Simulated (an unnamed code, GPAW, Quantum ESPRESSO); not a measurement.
# Bilayer H-WS2: surface electronic structure, part 5 of 9

How far below the vacuum do the levels of bilayer H-WS2 lie, and where along the normal do they sit?

From the literature, measured:
- Band energy, interlayer splitting of the top valence bands at Gamma in bilayer WS2: 0.66 eV (nanoARPES, EDC fit; CVD bilayer WS2 on bilayer graphene/SiC; 300 K; Spectrum from mixed area containing both bilayer and single-layer WS2). “Nanoscale mapping of quasiparticle band alignment”, 2019, pmc:6650412.
- Band energy, bright A exciton (X0) minus spin-forbidden dark exciton (D1) energy splitting; dark state lies lower: 37 meV (photoluminescence with high and low numerical aperture objectives; exfoliated bilayer encapsulated in hBN; 4 K; Bright-dark exciton splitting from PL lines, includes exciton binding and exchange differences, not a bare band splitting; hBN-encapsulated bilayer). “Quantum interference between dark-excitons and zone-edged acoustic phonons in few-layer WS2”, 2023, pmc:9816112.
- Band energy, direct minus indirect gap in bilayer: 300 meV (photoluminescence; exfoliated bilayer from CVT-grown crystal; Difference of direct and indirect PL emission peaks; exciton binding and phonon energies not removed). “Evolution of Electronic Structure in Atomically Thin Sheets of WS2 and WSe2”, 2012, arxiv:1212.5415.

unnamed code, Quantum ESPRESSO 7.5 and GPAW 26.7.0; DFT, PBEsol, plane-wave PAW, default files, scalar-relativistic (the session's first sound run).

So far, gap on the k-mesh (eV): step 2 (relaxing the atoms, PBEsol) 1.19; step 3 (bands by layer, PBEsol) 1.19; step 4 (with spin–orbit coupling, PBEsol spin-orbit) 1.06; step 6 (Quantum ESPRESSO: self-consistent run) 1.19.

## 8. Projected DOS and spectra

Level of this step: DFT, PBEsol, plane waves, ultrasoft GBRV pseudopotentials, scalar-relativistic (Quantum ESPRESSO).

projwfc.x splits the states by atom and shell, which the spectra need, since each shell has its own cross section.

projwfc.in reads:

```
&projwfc
  prefix = 'pes'
  outdir = './tmp'
  filpdos = 'pes'
  ngauss = 0
  degauss = 0.00882
  DeltaE = 0.05
  Emin = -26.02
  Emax = 15.98
/
```

Started as:

```console
$ OMP_NUM_THREADS=1 mpirun -n 8 projwfc.x -in projwfc.in > projwfc.out
```

The program printed:

```text
[banner, memory and clock lines left out]
Program PROJWFC v.7.5 starts

          URL

     ./tmp/pes.save/

     IMPORTANT: XC functional enforced from input :
     Exchange-correlation= PBESOL
                           (   1   4  10   8   0   0   0)
     Any further DFT definition will be discarded
     Please, verify this is what you really want

     negative rho (up, down):  1.341E-01 0.000E+00

     Gaussian broadening (read from input): ngauss,degauss=   0    0.008820

     Calling projwave ....
     one sub-group per band group will be used

     linear algebra parallelized on   4 procs

  Problem Sizes
  natomwfc =           42
  nx       =           21
  nbnd     =           34
  nkstot   =           19
  npwx     =          764
  nkb      =          124

     Atomic states used for projection
     (read from pseudopotential files):

     state #   1: atom   1 (S  ), wfc  1 (l=0 m= 1)
     state #   2: atom   1 (S  ), wfc  2 (l=1 m= 1)
     state #   3: atom   1 (S  ), wfc  2 (l=1 m= 2)
     state #   4: atom   1 (S  ), wfc  2 (l=1 m= 3)
     state #   5: atom   2 (W  ), wfc  1 (l=0 m= 1)
     state #   6: atom   2 (W  ), wfc  2 (l=1 m= 1)
     state #   7: atom   2 (W  ), wfc  2 (l=1 m= 2)
     state #   8: atom   2 (W  ), wfc  2 (l=1 m= 3)
     state #   9: atom   2 (W  ), wfc  3 (l=2 m= 1)
     state #  10: atom   2 (W  ), wfc  3 (l=2 m= 2)
     state #  11: atom   2 (W  ), wfc  3 (l=2 m= 3)
     state #  12: atom   2 (W  ), wfc  3 (l=2 m= 4)
     state #  13: atom   2 (W  ), wfc  3 (l=2 m= 5)
     state #  14: atom   2 (W  ), wfc  4 (l=0 m= 1)
     state #  15: atom   2 (W  ), wfc  5 (l=1 m= 1)
     state #  16: atom   2 (W  ), wfc  5 (l=1 m= 2)
     state #  17: atom   2 (W  ), wfc  5 (l=1 m= 3)
     state #  18: atom   3 (S  ), wfc  1 (l=0 m= 1)
     state #  19: atom   3 (S  ), wfc  2 (l=1 m= 1)
     state #  20: atom   3 (S  ), wfc  2 (l=1 m= 2)
     state #  21: atom   3 (S  ), wfc  2 (l=1 m= 3)
     state #  22: atom   4 (S  ), wfc  1 (l=0 m= 1)
     state #  23: atom   4 (S  ), wfc  2 (l=1 m= 1)
     state #  24: atom   4 (S  ), wfc  2 (l=1 m= 2)
     state #  25: atom   4 (S  ), wfc  2 (l=1 m= 3)
     state #  26: atom   5 (W  ), wfc  1 (l=0 m= 1)
     state #  27: atom   5 (W  ), wfc  2 (l=1 m= 1)
     state #  28: atom   5 (W  ), wfc  2 (l=1 m= 2)
     state #  29: atom   5 (W  ), wfc  2 (l=1 m= 3)
     state #  30: atom   5 (W  ), wfc  3 (l=2 m= 1)
     state #  31: atom   5 (W  ), wfc  3 (l=2 m= 2)
     state #  32: atom   5 (W  ), wfc  3 (l=2 m= 3)
     state #  33: atom   5 (W  ), wfc  3 (l=2 m= 4)
     state #  34: atom   5 (W  ), wfc  3 (l=2 m= 5)
     state #  35: atom   5 (W  ), wfc  4 (l=0 m= 1)
     state #  36: atom   5 (W  ), wfc  5 (l=1 m= 1)
     state #  37: atom   5 (W  ), wfc  5 (l=1 m= 2)
     state #  38: atom   5 (W  ), wfc  5 (l=1 m= 3)
     state #  39: atom   6 (S  ), wfc  1 (l=0 m= 1)
     state #  40: atom   6 (S  ), wfc  2 (l=1 m= 1)
     state #  41: atom   6 (S  ), wfc  2 (l=1 m= 2)
     state #  42: atom   6 (S  ), wfc  2 (l=1 m= 3)

 k =   0.0000000000  0.0000000000  0.0000000000
==== e(   1) =   -70.97976 eV ====
     psi = 0.969*[#  26]+0.009*[#  23]+0.009*[#  40]+0.007*[#  35]+0.002*[#  30]
          +0.002*[#  22]+0.002*[#  39]
    |psi|^2 = 1.000
==== e(   2) =   -70.87443 eV ====
     psi = 0.969*[#   5]+0.009*[#  19]+0.009*[#   2]+0.007*[#  14]+0.002*[#   9]
          +0.002*[#  18]+0.002*[#   1]
    |psi|^2 = 1.000
==== e(   3) =   -35.27889 eV ====
     psi = 0.974*[#  27]+0.009*[#  36]+0.004*[#  23]+0.004*[#  40]+0.004*[#  22]
          +0.004*[#  39]
    |psi|^2 = 1.000
==== e(   4) =   -35.17380 eV ====
     psi = 0.974*[#   6]+0.009*[#  15]+0.004*[#   2]+0.004*[#  19]+0.004*[#   1]
          +0.004*[#  18]
    |psi|^2 = 1.000
==== e(   5) =   -35.05073 eV ====
     psi = 0.483*[#  28]+0.483*[#  29]+0.016*[#  37]+0.016*[#  38]
    |psi|^2 = 1.000
==== e(   6) =   -35.05073 eV ====
     psi = 0.483*[#  28]+0.483*[#  29]+0.016*[#  37]+0.016*[#  38]
    |psi|^2 = 1.000
==== e(   7) =   -34.94601 eV ====
     psi = 0.483*[#   7]+0.483*[#   8]+0.016*[#  16]+0.016*[#  17]
    |psi|^2 = 1.000
==== e(   8) =   -34.94601 eV ====
     psi = 0.483*[#   7]+0.483*[#   8]+0.016*[#  16]+0.016*[#  17]
    |psi|^2 = 1.000
==== e(   9) =   -12.19792 eV ====
     psi = 0.284*[#  35]+0.218*[#  22]+0.165*[#  39]+0.124*[#  14]+0.104*[#  18]
          +0.064*[#   1]+0.009*[#  15]+0.009*[#  26]+0.007*[#  40]+0.005*[#  36]
          +0.004*[#   5]+0.003*[#  23]+0.003*[#   2]
    |psi|^2 = 0.999
==== e(  10) =   -11.94936 eV ====
     psi = 0.279*[#  14]+0.194*[#   1]+0.183*[#  18]+0.120*[#  35]+0.097*[#  39]
          +0.067*[#  22]+0.013*[#  19]+0.011*[#  23]+0.010*[#   5]+0.008*[#   2]
          +0.007*[#  36]+0.005*[#  26]+0.004*[#  40]+0.002*[#  15]
    |psi|^2 = 0.999
==== e(  11) =   -10.55202 eV ====
     psi = 0.279*[#  36]+0.195*[#  39]+0.172*[#  15]+0.130*[#  22]+0.130*[#   1]
          +0.064*[#  18]+0.011*[#  27]+0.006*[#   6]+0.005*[#  14]+0.003*[#  35]

    |psi|^2 = 0.999
==== e(  12) =   -10.15441 eV ====
     psi = 0.253*[#  15]+0.195*[#  18]+0.160*[#   1]+0.146*[#  36]+0.130*[#  22]
          +0.089*[#  39]+0.012*[#   6]+0.007*[#  27]+0.002*[#  23]+0.002*[#  35]
          +0.001*[#  19]
    |psi|^2 = 0.999
==== e(  13) =    -4.11167 eV ====
     psi = 0.205*[#  23]+0.177*[#  19]+0.151*[#  30]+0.115*[#   9]+0.107*[#  40]
          +0.080*[#   2]+0.035*[#  39]+0.029*[#   1]+0.028*[#  35]+0.022*[#  14]
          +0.015*[#  22]+0.009*[#  18]+0.009*[#  26]+0.007*[#   5]
    |psi|^2 = 0.990
==== e(  14) =    -3.30112 eV ====
     psi = 0.195*[#   9]+0.161*[#   2]+0.160*[#  30]+0.136*[#  40]+0.086*[#  19]
          +0.056*[#  23]+0.042*[#  18]+0.038*[#  22]+0.027*[#   1]+0.026*[#  14]
          +0.021*[#  39]+0.021*[#  35]+0.008*[#   5]+0.006*[#  26]
    |psi|^2 = 0.985
==== e(  15) =     0.00337 eV ====
     psi = 0.248*[#  23]+0.242*[#  40]+0.218*[#  19]+0.215*[#   2]+0.023*[#   9]
          +0.019*[#  30]+0.006*[#  18]+0.005*[#  22]+0.005*[#  36]+0.004*[#  15]
          +0.004*[#  27]+0.004*[#   6]
    |psi|^2 = 0.993
==== e(  16) =     0.07243 eV ====
     psi = 0.326*[#  33]+0.326*[#  34]+0.084*[#  24]+0.084*[#  25]+0.079*[#  41]
          +0.079*[#  42]+0.002*[#  12]+0.002*[#  13]+0.001*[#  37]+0.001*[#  38]

    |psi|^2 = 0.989
[...]
psi = 0.326*[#  33]+0.326*[#  34]+0.084*[#  24]+0.084*[#  25]+0.079*[#  41]
          +0.079*[#  42]+0.002*[#  12]+0.002*[#  13]+0.001*[#  37]+0.001*[#  38]

[...]
psi = 0.326*[#  12]+0.326*[#  13]+0.085*[#  20]+0.085*[#  21]+0.078*[#   3]
          +0.078*[#   4]+0.003*[#  33]+0.003*[#  34]+0.001*[#  16]+0.001*[#  17]

[...]
+0.002*[#  35]+0.002*[#  30]
[...]
+0.002*[#  14]+0.002*[#   9]
[...]
+0.004*[#  40]
[...]
+0.004*[#  19]
[...]
psi = 0.484*[#  28]+0.484*[#  29]+0.015*[#  37]+0.015*[#  38]
[...]
psi = 0.484*[#   7]+0.484*[#   8]+0.015*[#  16]+0.015*[#  17]
[...]
+0.005*[#  26]+0.004*[#  40]+0.001*[#  15]
[...]
+0.003*[#  32]+0.002*[#  35]+0.002*[#  10]+0.002*[#  11]
[...]
+0.014*[#  22]+0.009*[#  18]+0.008*[#  26]+0.006*[#   5]
[...]
+0.021*[#  35]+0.020*[#  39]+0.007*[#   5]+0.006*[#  26]
[...]
+0.001*[#  21]
[...]
+0.003*[#  13]+0.002*[#  27]+0.002*[#   6]
[...]
+0.002*[#  42]+0.002*[#  40]+0.001*[#  23]
[...]
+0.002*[#  20]+0.002*[#  21]
[...]
+0.002*[#  41]+0.002*[#  42]
[...]
+0.001*[#  22]
[...]
+0.005*[#  20]+0.005*[#  21]
[...]
+0.005*[#  41]+0.005*[#  42]
[...]
+0.001*[#  36]
[...]
+0.001*[#  18]+0.001*[#  22]
[...]
+0.002*[#  13]
[...]
+0.001*[#  38]
[...]
+0.001*[#  36]
[...]
+0.005*[#  23]+0.003*[#  30]+0.002*[#  14]+0.001*[#  22]
[...]
+0.001*[#  14]+0.001*[#  16]+0.001*[#  17]
[...]
+0.002*[#  17]+0.001*[#  33]+0.001*[#  34]
[...]
+0.011*[#  33]+0.011*[#  34]+0.002*[#  12]+0.002*[#  13]
[...]
k =   0.0000000000  0.1924500897  0.0000000000
[...]
+0.001*[#  30]+0.001*[#   6]+0.001*[#  22]
[...]
psi = 0.485*[#  28]+0.485*[#  29]+0.013*[#  37]+0.013*[#  38]
[...]
+0.001*[#   9]
[...]
psi = 0.485*[#   7]+0.485*[#   8]+0.013*[#  16]+0.013*[#  17]
[...]
+0.001*[#  15]
[...]
+0.001*[#  42]+0.001*[#  16]+0.001*[#  17]+0.001*[#  40]
[...]
+0.001*[#   8]+0.001*[#  24]+0.001*[#  25]
[...]
+0.001*[#  24]+0.001*[#  25]+0.001*[#  36]+0.001*[#  39]
[...]
+0.002*[#  14]+0.001*[#  39]
[...]
+0.003*[#  22]+0.003*[#  18]+0.002*[#   1]+0.002*[#  39]
[...]
+0.002*[#  11]+0.001*[#   3]+0.001*[#   4]
[...]
+0.002*[#  10]+0.002*[#  11]+0.001*[#  15]+0.001*[#  36]
[...]
+0.007*[#  15]+0.005*[#   9]+0.004*[#  12]+0.004*[#  13]
[...]
+0.003*[#  38]+0.001*[#  31]+0.001*[#  32]
[...]
+0.017*[#  20]+0.017*[#  21]+0.001*[#  12]+0.001*[#  13]
[...]
+0.018*[#  41]+0.018*[#  42]+0.001*[#  33]+0.001*[#  34]
[...]
k =   0.0000000000  0.2886751346  0.0000000000
[...]
+0.001*[#  28]+0.001*[#  29]
[...]
k =   0.0000000000  0.3849001794  0.0000000000
[...]
k =   0.0000000000  0.4811252243  0.0000000000
[...]
k =   0.0000000000 -0.5773502691  0.0000000000
[...]
k =   0.0833333333  0.1443375673  0.0000000000
[...]
psi = 0.484*[#  28]+0.484*[#  29]+0.014*[#  37]+0.014*[#  38]
[...]
psi = 0.484*[#   7]+0.484*[#   8]+0.014*[#  16]+0.014*[#  17]
[...]
+0.005*[#  18]+0.004*[#  22]+0.001*[#  14]
[...]
+0.001*[#  10]+0.001*[#  11]
[...]
+0.003*[#  25]
[...]
+0.002*[#  15]+0.002*[#   6]
[...]
+0.002*[#  37]+0.002*[#  38]+0.001*[#  36]
[...]
+0.012*[#   2]+0.010*[#   9]+0.010*[#  22]+0.00
[... cut ...]
[...]
+0.002*[#  28]+0.002*[#  29]
[...]
+0.002*[#   4]+0.001*[#  35]+0.001*[#  40]+0.001*[#   2]
[...]
+0.002*[#  19]+0.002*[#  20]+0.002*[#  21]
[...]
+0.001*[#  14]+0.001*[#  18]+0.001*[#  35]
[...]
+0.001*[#   8]+0.001*[#  31]+0.001*[#  32]
[...]
+0.001*[#  36]
[...]
+0.001*[#   8]
[...]
+0.003*[#  13]+0.002*[#  35]+0.001*[#  16]+0.001*[#  17]
[...]
+0.002*[#  14]+0.001*[#   6]
[...]
+0.006*[#  22]+0.001*[#  14]+0.001*[#  15]
[...]
+0.003*[#   2]+0.002*[#  28]+0.002*[#  29]+0.002*[#  22]
[...]
+0.002*[#  11]
[...]
+0.001*[#  13]
[...]
+0.002*[#  31]+0.002*[#  32]+0.001*[#   1]
[...]
+0.004*[#  39]+0.003*[#  22]+0.003*[#  15]+0.003*[#  36]
[...]
+0.001*[#  17]
[...]
+0.008*[#   1]+0.006*[#  18]+0.006*[#  39]+0.001*[#  22]
[...]
+0.002*[#  30]+0.002*[#  14]
[...]
+0.005*[#  42]+0.002*[#  40]+0.001*[#  33]+0.001*[#  34]
[...]
k =   0.1666666667  0.3849001794  0.0000000000
[...]
+0.001*[#   2]+0.001*[#   9]
    |psi|^2 = 0.999
==== e(  10) =   -10.11386 eV ====
     psi = 0.202*[#   1]+0.202*[#  18]+0.139*[#  39]+0.081*[#  16]+0.081*[#  17]
[...]
+0.002*[#  41]+0.002*[#  42]+0.002*[#  31]+0.002*[#  32]
    |psi|^2 = 0.999
==== e(  11) =    -9.74860 eV ====
     psi = 0.312*[#  39]+0.190*[#  22]+0.166*[#   1]+0.076*[#  36]+0.057*[#  31]
[...]
+0.001*[#  38]
    |psi|^2 = 0.999
==== e(  12) =    -9.54691 eV ====
     psi = 0.283*[#  18]+0.247*[#   1]+0.130*[#  22]+0.066*[#  15]+0.065*[#  39]
[...]
+0.002*[#  20]+0.002*[#  21]
    |psi|^2 = 0.999
==== e(  13) =    -3.03082 eV ====
     psi = 0.091*[#  33]+0.091*[#  34]+0.088*[#  24]+0.088*[#  25]+0.071*[#  23]
[...]
+0.001*[#  15]+0.001*[#  31]+0.001*[#  32]+0.001*[#  36]
    |psi|^2 = 0.994
==== e(  14) =    -2.80269 eV ====
     psi = 0.090*[#  12]+0.090*[#  13]+0.088*[#  20]+0.088*[#  21]+0.075*[#   3]
[...]
+0.001*[#  26]
    |psi|^2 = 0.993
==== e(  15) =    -2.05086 eV ====
     psi = 0.133*[#  41]+0.133*[#  42]+0.103*[#  31]+0.103*[#  32]+0.076*[#  24]
[...]
+0.002*[#  37]+0.002*[#  38]
    |psi|^2 = 0.992
==== e(  16) =    -1.94351 eV ====
     psi = 0.112*[#   3]+0.112*[#   4]+0.103*[#  10]+0.103*[#  11]+0.087*[#  20]
[...]
+0.006*[#  18]+0.005*[#  39]+0.005*[#  36]+0.003*[#  33]+0.003*[#  34]
          +0.002*[#  19]+0.002*[#  37]+0.002*[#  38]+0.002*[#   6]+0.002*[#   9]
          +0.001*[#  12]+0.001*[#  13]+0.001*[#  14]
    |psi|^2 = 0.993
==== e(  17) =    -1.62594 eV ====
     psi = 0.112*[#  19]+0.099*[#  23]+0.065*[#  40]+0.057*[#   2]+0.056*[#  20]
          +0.056*[#  21]+0.041*[#  18]+0.039*[#  10]+0.039*[#  11]+0.033*[#  14]
          +0.031*[#  35]+0.028*[#  22]+0.028*[#  24]+0.028*[#  25]+0.027*[#  39]
          +0.027*[#  31]+0.027*[#  32]+0.020*[#  41]+0.020*[#  42]+0.018*[#  30]
          +0.017*[#   3]+0.017*[#   4]+0.014*[#   9]+0.013*[#   1]+0.012*[#  33]
          +0.012*[#  34]+0.009*[#  12]+0.009*[#  13]+0.006*[#  37]+0.006*[#  38]
          +0.005*[#  16]+0.005*[#  17]+0.002*[#   5]+0.002*[#  15]+0.002*[#  26]
          +0.00
```

This step gave:

- gap from the DOS mesh: 1.191 eV
- share of occupied states in no projected shell: 0.0077 of the occupied states in the window

This run's widths, added to any smearing of the DOS itself: Gaussian 0.3 eV, Lorentzian 0.1 eV plus 0.08 an eV of depth. Table of intensity by binding energy, zero at the valence-band maximum; values in % of the maximum within 13 eV:

| binding energy (eV) | 21.2 eV | 60 eV | 400 eV | 1486.7 eV | 8047.8 eV |
| --- | --- | --- | --- | --- | --- |
| -1.0 | 1.65 | 1.87 | 1.69 | 1.83 | 1.78 |
| -0.5 | 2.46 | 2.72 | 2.36 | 2.64 | 2.58 |
| 0.0 | 6.79 | 7.18 | 5.59 | 7.06 | 6.96 |
| 0.5 | 20.6 | 21.5 | 14.1 | 20.4 | 20.4 |
| 1.0 | 67.8 | 68.2 | 43.8 | 67.0 | 67.6 |
| 1.5 | 97.1 | 97.7 | 72.4 | 97.6 | 96.7 |
| 2.0 | 59.9 | 68.5 | 69.6 | 60.3 | 52.7 |
| 2.5 | 78.7 | 94.1 | 96.6 | 79.3 | 67.9 |
| 3.0 | 74.4 | 81.2 | 78.9 | 76.0 | 68.8 |
| 3.5 | 66.3 | 71.7 | 64.3 | 66.8 | 62.2 |
| 4.0 | 81.6 | 91.0 | 82.4 | 82.0 | 75.4 |
| 4.5 | 65.1 | 73.3 | 70.0 | 68.6 | 64.6 |
| 5.0 | 67.4 | 78.0 | 77.0 | 74.6 | 72.2 |
| 5.5 | 49.8 | 57.0 | 58.5 | 54.8 | 52.7 |
| 6.0 | 50.3 | 57.4 | 55.6 | 52.6 | 49.6 |
| 6.5 | 52.2 | 58.0 | 56.3 | 54.8 | 53.0 |
| 7.0 | 34.0 | 38.0 | 39.2 | 36.7 | 36.4 |
| 7.5 | 15.6 | 17.9 | 19.2 | 17.7 | 17.8 |
| 8.0 | 6.61 | 7.97 | 8.62 | 8.14 | 8.30 |
| 8.5 | 3.59 | 4.76 | 5.28 | 5.11 | 5.35 |
| 9.0 | 2.36 | 3.57 | 4.15 | 4.11 | 4.45 |
| 9.5 | 1.70 | 3.11 | 3.83 | 3.85 | 4.32 |
| 10.0 | 1.30 | 3.05 | 3.99 | 4.08 | 4.73 |
| 10.5 | 1.04 | 3.37 | 4.66 | 4.83 | 5.73 |
| 11.0 | 0.848 | 4.21 | 6.08 | 6.37 | 7.70 |
| 11.5 | - | 6.08 | 9.03 | 9.53 | 11.6 |
| 12.0 | - | 10.5 | 15.8 | 16.8 | 20.5 |
| 12.5 | - | 21.7 | 32.7 | 34.9 | 42.7 |
| 13.0 | - | 37.8 | 58.6 | 62.7 | 77.3 |
| 13.5 | - | 35.6 | 58.3 | 62.0 | 78.2 |
| 14.0 | - | 23.1 | 39.6 | 41.5 | 54.0 |
| 14.5 | - | 14.3 | 25.4 | 26.3 | 35.2 |
| 15.0 | - | 9.50 | 17.3 | 17.7 | 24.5 |
| 15.5 | - | 6.29 | 11.6 | 11.9 | 16.7 |
| 16.0 | - | 3.96 | 7.16 | 7.36 | 10.2 |
| 16.5 | - | 2.60 | 4.54 | 4.68 | 6.37 |
| 17.0 | - | 1.86 | 3.15 | 3.25 | 4.35 |
| 17.5 | - | - | - | - | - |

Spectra as before, but with a recipe of its own (widths, and in some runs the light), which changes peak heights and what is resolved: Gaussian 0.3 eV, Lorentzian 0.1 eV plus 0.08 times the binding energy, unpolarised light, analyser at 54.7°, emission 0° from the normal, Fermi edge at 300 K; some photon energies differ too.

(Part 5 of 9 ends here.)

[Logs are printed without paths, hosts, clocks, repeated set-up lines and the standing remarks that a program may print on its own settings, such as how far it seeks lower states.]

[Hosts, paths, dates, database ids (printed as entryN), source tags and the programs' standing remarks are cut or masked in the printed files.]

[Maps of the electrostatic potential energy from the unnamed code leave out the sawtooth potential of an applied field or a dipole correction, so their vacuum need not be flat; work functions include it.]
